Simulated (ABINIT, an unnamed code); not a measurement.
# SrCd2P2 (P-3m1): G0W0 with ABINIT, start to end

Aim: the G0W0 gap of SrCd2P2 (P-3m1) on LDA, step by step.

Calculated with ABINIT 10.8.3; LDA and many-body steps on it, plane waves.

Most raw output is cut from this account.

### 1. Starting point

It takes space group P-3m1 (No. 164, trigonal). Conventional cell: a = 4.360 Å, b = 4.360 Å, c = 7.312 Å, α = 90.00°, β = 90.00°, γ = 120.00°. Nearest to Sr lie 6 P at 3.13 Å. Nearest to Cd lie 4 P at 2.64 to 2.78 Å. P has 4 Cd at 2.64 to 2.78 Å and 3 Sr at 3.13 Å nearest. Farther neighbours are not listed.

As a file:

```cif
data_structure
_symmetry_space_group_name_H-M 'P 1'
_symmetry_Int_Tables_number 1
_cell_length_a 4.3595
_cell_length_b 4.3595
_cell_length_c 7.3115
_cell_angle_alpha 90.000
_cell_angle_beta 90.000
_cell_angle_gamma 120.000
_cell_volume 120.34
loop_
_atom_site_label
_atom_site_type_symbol
_atom_site_fract_x
_atom_site_fract_y
_atom_site_fract_z
_atom_site_occupancy
Sr1 Sr 0.00000 0.00000 0.00000 1
Cd2 Cd 0.33333 0.66667 0.63487 1
Cd3 Cd 0.66667 0.33333 0.36513 1
P4 P 0.66667 0.33333 0.74567 1
P5 P 0.33333 0.66667 0.25433 1
```

The cell and positions are those that the Materials Project relaxed with its own functionals (PBE, PBE+U or r2SCAN), kept fixed.

### 2. Ground state

This step: ABINIT 10.8.3; DFT, LDA, plane waves, norm-conserving pseudopotentials.

The ground-state density comes first.

run.abi reads:

```
acell 3*1.0 Angstrom
rprim 
  4.359522220972 0.000000000007 0.000000000000
  -2.179761110492 3.775456991721 0.000000000000
  0.000000000000 0.000000000000 7.311534070000
ntypat 3
znucl 38 48 15
natom 5
typat 1 2 2 3 3
xred 
  0.000000000000 0.000000000000 0.000000000000
  0.333333333333 0.666666666667 0.634871280000
  0.666666666667 0.333333333333 0.365128720000
  0.666666666667 0.333333333333 0.745674790000
  0.333333333333 0.666666666667 0.254325210000
pp_dirpath "pseudos"
pseudos "Sr.upf, Cd.upf, P.upf"
ecut 47
ngkpt 3 3 2
nshiftk 1
shiftk 0 0 0
kptopt 1
chksymbreak 0
nband 36
occopt 1
tolvrs 1e-08
nstep 60
prtwf 0
optforces 0
optstress 0
indata_prefix "in"
outdata_prefix "out"
tmpdata_prefix "tmp"
```

Started as:

```console
> OMP_NUM_THREADS=1 mpirun -n 6 abinit run.abi > log
```

It took 39 s on 6 MPI ranks of Intel Xeon at 2.60GHz (Ice Lake), shared host; peak memory 0.84 GiB; 3.9 min of CPU time.

This step gave:

| Item | Value |
| --- | --- |
| total energy | -10853.3258 eV |
| gap | 0.5089 eV |
| k of the valence top | 0, 0, 0 |
| k of the conduction bottom | 0, 0, 0 |
| least direct gap | 0.5089 eV |

The gap is direct, at Γ.

### 3. Bands along the symmetry lines

Levels along a band path, at the cheap level, show where the edges lie and whether the meshes to come will hold them.

run.abi reads:

```
acell 3*1.0 Angstrom
rprim 
  4.359522220972 0.000000000007 0.000000000000
  -2.179761110492 3.775456991721 0.000000000000
  0.000000000000 0.000000000000 7.311534070000
ntypat 3
znucl 38 48 15
natom 5
typat 1 2 2 3 3
xred 
  0.000000000000 0.000000000000 0.000000000000
  0.333333333333 0.666666666667 0.634871280000
  0.666666666667 0.333333333333 0.365128720000
  0.666666666667 0.333333333333 0.745674790000
  0.333333333333 0.666666666667 0.254325210000
pp_dirpath "pseudos"
pseudos "Sr.upf, Cd.upf, P.upf"
ecut 47
iscf -2
irdden 1
kptopt 0
nkpt 39
kpt 
  0.00000000 0.00000000 0.00000000
  0.12500000 0.00000000 0.00000000
  0.25000000 0.00000000 0.00000000
  0.37500000 0.00000000 0.00000000
  0.50000000 0.00000000 0.00000000
  0.45833333 0.08333333 0.00000000
  0.41666666 0.16666666 0.00000000
  0.37500000 0.25000000 0.00000000
  0.33333333 0.33333333 0.00000000
  0.25000000 0.25000000 0.00000000
  0.16666666 0.16666666 0.00000000
  0.08333333 0.08333333 0.00000000
  0.00000000 0.00000000 0.00000000
  0.00000000 0.00000000 0.12500000
  0.00000000 0.00000000 0.25000000
  0.00000000 0.00000000 0.37500000
  0.00000000 0.00000000 0.50000000
  0.12500000 0.00000000 0.50000000
  0.25000000 0.00000000 0.50000000
  0.37500000 0.00000000 0.50000000
  0.50000000 0.00000000 0.50000000
  0.45833333 0.08333333 0.50000000
  0.41666666 0.16666666 0.50000000
  0.37500000 0.25000000 0.50000000
  0.33333333 0.33333333 0.50000000
  0.25000000 0.25000000 0.50000000
  0.16666666 0.16666666 0.50000000
  0.08333333 0.08333333 0.50000000
  0.00000000 0.00000000 0.50000000
  0.50000000 0.00000000 0.50000000
  0.50000000 0.00000000 0.37500000
  0.50000000 0.00000000 0.25000000
  0.50000000 0.00000000 0.12500000
  0.50000000 -0.00000000 0.00000000
  0.33333333 0.33333333 0.50000000
  0.33333333 0.33333333 0.37500000
  0.33333333 0.33333333 0.25000000
  0.33333333 0.33333333 0.12500000
  0.33333333 0.33333333 0.00000000
istwfk *1
nband 37
nbdbuf 2
tolwfr 1e-08
nstep 40
prtwf 0
prtvol 0
indata_prefix "in"
outdata_prefix "out"
tmpdata_prefix "tmp"
```

Started as:

```console
> OMP_NUM_THREADS=1 mpirun -n 8 abinit run.abi > log
```

Run time: 1.7 min. Hardware: 8 MPI ranks; peak memory 1.1 GiB.

Numbers from this step:

```
gap                        : 0.5089 eV
k of the valence top       : 0, 0, 0
k of the conduction bottom : 0, 0, 0
least direct gap           : 0.5089 eV
```

The gap is 0.509 eV, as in the run before at this level.

The electronic bands at the labelled points (eV, zero at the top of the highest filled band):

```
    point  band 27  band 28  band 29  band 30  band 31  band 32  band 33  band 34
        Γ    -1.14    -0.11     0.00     0.00     0.51     0.72     2.35     2.86
  halfway    -2.38    -1.57    -0.85    -0.79     1.55     1.91     3.33     3.64
        M    -2.49    -2.00    -1.94    -1.29     1.07     2.56     2.85     4.74
  halfway    -2.90    -2.35    -1.88    -1.50     2.20     2.67     2.92     3.90
        K    -3.68    -1.99    -1.99    -1.73     2.90     2.90     2.95     3.80
  halfway    -2.69    -2.03    -1.34    -0.67     1.91     2.50     2.95     3.63
        Γ    -1.14    -0.11     0.00     0.00     0.51     0.72     2.35     2.86
  halfway    -1.02    -1.02    -0.23    -0.23     0.66     1.36     2.69     2.96
        A    -0.73    -0.73    -0.61    -0.61     0.67     1.60     2.96     2.96
  halfway    -1.82    -1.61    -1.31    -0.76     1.70     2.29     2.41     2.99
        L    -2.34    -2.24    -0.95    -0.88     1.36     1.89     1.94     2.72
  halfway    -2.77    -2.22    -1.65    -1.12     1.70     2.46     2.81     2.95
        H    -3.22    -2.43    -1.60    -1.60     2.20     2.20     4.10     4.10
  halfway    -1.97    -1.80    -1.27    -1.24     2.15     2.16     2.94     3.07
        A    -0.73    -0.73    -0.61    -0.61     0.67     1.60     2.96     2.96
jump to L    -2.34    -2.24    -0.95    -0.88     1.36     1.89     1.94     2.72
  halfway    -2.41    -2.14    -1.44    -1.11     1.22     2.04     2.77     3.17
        M    -2.49    -2.00    -1.94    -1.29     1.07     2.56     2.85     4.74
jump to H    -3.22    -2.43    -1.60    -1.60     2.20     2.20     4.10     4.10
  halfway    -3.50    -2.04    -1.80    -1.80     2.53     2.53     3.37     4.01
        K    -3.68    -1.99    -1.99    -1.73     2.90     2.90     2.95     3.80
```

### 4. Empty states on the mesh, 3×3×2 mesh, 333 bands

The sums over transitions need many empty states on a uniform mesh; this step solves for them.

run.abi reads:

```
acell 3*1.0 Angstrom
rprim 
  4.359522220972 0.000000000007 0.000000000000
  -2.179761110492 3.775456991721 0.000000000000
  0.000000000000 0.000000000000 7.311534070000
ntypat 3
znucl 38 48 15
natom 5
typat 1 2 2 3 3
xred 
  0.000000000000 0.000000000000 0.000000000000
  0.333333333333 0.666666666667 0.634871280000
  0.666666666667 0.333333333333 0.365128720000
  0.666666666667 0.333333333333 0.745674790000
  0.333333333333 0.666666666667 0.254325210000
pp_dirpath "pseudos"
pseudos "Sr.upf, Cd.upf, P.upf"
ecut 47
ngkpt 3 3 2
nshiftk 1
shiftk 0 0 0
kptopt 1
chksymbreak 0
iscf -2
irdden 1
istwfk *1
nband 333
nbdbuf 30
tolwfr 1e-09
nstep 60
prtvol 0
indata_prefix "in"
outdata_prefix "out"
tmpdata_prefix "tmp"
```

Started as:

```console
> OMP_NUM_THREADS=1 mpirun -n 6 abinit run.abi > log
```

It took 7.2 min on 6 MPI ranks; peak memory 1 GiB; 43 min of CPU time.

This step gave:

| Property | Result |
| --- | --- |
| gap | 0.5089 eV |
| k of the valence top | 0, 0, 0 |
| k of the conduction bottom | 0, 0, 0 |
| least direct gap | 0.5089 eV |
| k points computed | 6 |
| lowest point of the top converged band, above the valence top | 88.0857 eV |

On this mesh the gap is 0.509 eV.

### 5. Screening, 3×3×2 mesh, 303 bands, screening to 217.7 eV

The RPA dielectric matrix is built and inverted for each q.

This step: RPA screening on LDA, plane waves, norm-conserving pseudopotentials.

Changes to run.abi since step 4:

```diff
@@ -23,10 +23,11 @@
 chksymbreak 0
-iscf -2
-irdden 1
 istwfk *1
-nband 333
-nbdbuf 30
-tolwfr 1e-09
-nstep 60
-prtvol 0
+occopt 1
+irdwfk 1
+optdriver 3
+nband 303
+ecuteps 8
+inclvkb 2
+awtr 1
+symchi 1
 indata_prefix "in"
```

Started as:

```console
> OMP_NUM_THREADS=1 mpirun -n 8 abinit run.abi > log
```

Wall time 4.5 min (8 MPI ranks); peak memory 5.1 GiB.

Numbers from this step:

```
ε∞ with local fields, on this mesh, along the program's q direction : 96.40
the same without local fields                                       : 104.2
plasma frequency                                                    : 26.22 eV
plane waves in the screening matrix                                 : 881
```

Local fields lower ε∞ by 7 %. The value itself is an artefact of the mesh, where one narrow direct gap carries too much weight.

### 6. Self-energy, 3×3×2 mesh, 303 bands, screening to 217.7 eV

The self-energy is evaluated for the states that the input lists, and the levels follow from it, in one-shot runs by the linearised quasiparticle equation.

This step: G0W0 on LDA, plane waves, norm-conserving pseudopotentials.

Changes to run.abi since step 5:

```diff
@@ -26,8 +26,15 @@
 irdwfk 1
-optdriver 3
+optdriver 4
 nband 303
+gwcalctyp 0
+ecutsigx 47
+symsigma 1
+nkptgw 1
+kptgw 
+  0.0000000000 0.0000000000 0.0000000000
+bdgw 
+  29 32
 ecuteps 8
-inclvkb 2
-awtr 1
-symchi 1
+irdscr 1
+ppmodel 1
 indata_prefix "in"
```

The job ended after 37 s (8 MPI ranks; peak memory 5.5 GiB; 4.9 min of CPU time).

Numbers from this step:

```
G0W0 gap on the points computed              : 1.217 eV
starting gap on the mesh                     : 0.5089 eV
k of the valence top                         : 0, 0, 0
k of the conduction bottom                   : 0, 0, 0
Z at the valence top                         : 0.777
Z at the conduction bottom                   : 0.793
least direct G0W0 gap on the computed points : 1.217 eV
```

The gap on the mesh goes from 0.51 eV to 1.22 eV, a correction of +0.71 eV.

Limits: finite bands, cutoff and mesh; no spin-orbit coupling; coarse k mesh. v1 is the top filled band, c1 the lowest empty one. The levels before and after the correction (eV, zero at the valence-band top of each column):

```
           conduction bottom  valence top
Kohn-Sham               0.51         0.00
     G0W0               1.22         0.00
```

```
             level  energy (eV)
Kohn-Sham  Γ v2-v1        0.000
Kohn-Sham     Γ c1        0.509
Kohn-Sham     Γ c2        0.724
     G0W0  Γ v2-v1        0.000
     G0W0     Γ c1        1.217
     G0W0     Γ c2        1.671
```

### 7. Where the time went

Times are wall times on the hardware named with each run, good to a factor of about two.

```
                          step     time  share  memory (GiB)
                  ground state     39 s    4 %          0.84
bands along the symmetry lines  1.7 min   12 %           1.1
      empty states on the mesh  7.2 min   49 %           1.0
                     screening  4.5 min   31 %           5.1
                   self-energy     37 s    4 %           5.5
```

### 8. Summary of results

```json
{
  "LDA gap": "0.51 eV, direct",
  "G0W0 gap on the mesh": "1.22 eV",
  "GW settings": "3×3×2 mesh, 303 bands, screening to 217.7 eV, Godby-Needs plasmon pole",
  "known limits": "not at the basis limit; screening runs away on this mesh; no spin-orbit coupling; coarse k mesh"
}
```

G0W0 moves the gap on the mesh from 0.51 eV to 1.22 eV (+0.71 eV), with Z of 0.78 and 0.79 at the edges. Local fields lower the RPA ε∞ on this mesh from 104.16 to 96.40; a Γ-centred mesh this coarse tends to raise both, most where the direct gap is narrow, while a short band sum lowers them. Only 1 of the mesh's irreducible points was corrected, so a valley elsewhere could overtake. The dearest step here is «empty states on the mesh». Bands and cutoff are finite, so the gap is not at the basis limit. The miss can reach some tenths of an eV and take either sign; the mesh is an error of its own. In the G0W0 run levels were corrected at 1 k point alone, so a gap called «on the mesh» is the least over those, and an edge elsewhere would be missed. The 3×3×2 mesh is coarse for this cell, which bears on the long-range parts of exchange and screening. On this mesh the RPA ε∞ passes 90, more than nearly any semiconductor shows; a coarse mesh does this where one point with a narrow direct gap carries much weight. The screening is then too strong, and the G0W0 gap should not be taken as the material's. The many-body steps are scalar-relativistic: spin-orbit coupling is not in them.

[Paths, hosts, dates, memory and timing lines, banners, echoed tables and standing remarks are left out of the program output.]

[Logs are printed without paths, hosts, clocks, repeated set-up lines and the standing remarks that a program may print on its own settings, such as how far it seeks lower states.]

[Runs of the session that timed out or met a known fault of the program may be left out.]

[Hosts, paths, dates, database ids (printed as entryN), source tags and the programs' standing remarks are cut or masked in the printed files.]

[G0W0 gaps are taken among the corrected bands and points alone; a level outside them can change the order at an edge.]

[Where the unnamed code stands beside ABINIT at settings called matched, ABINIT's density can come from a denser mesh and the files from another edition; pairs whose starting gaps differed by over 0.03 eV were left out, so agreement reads better than it is.]
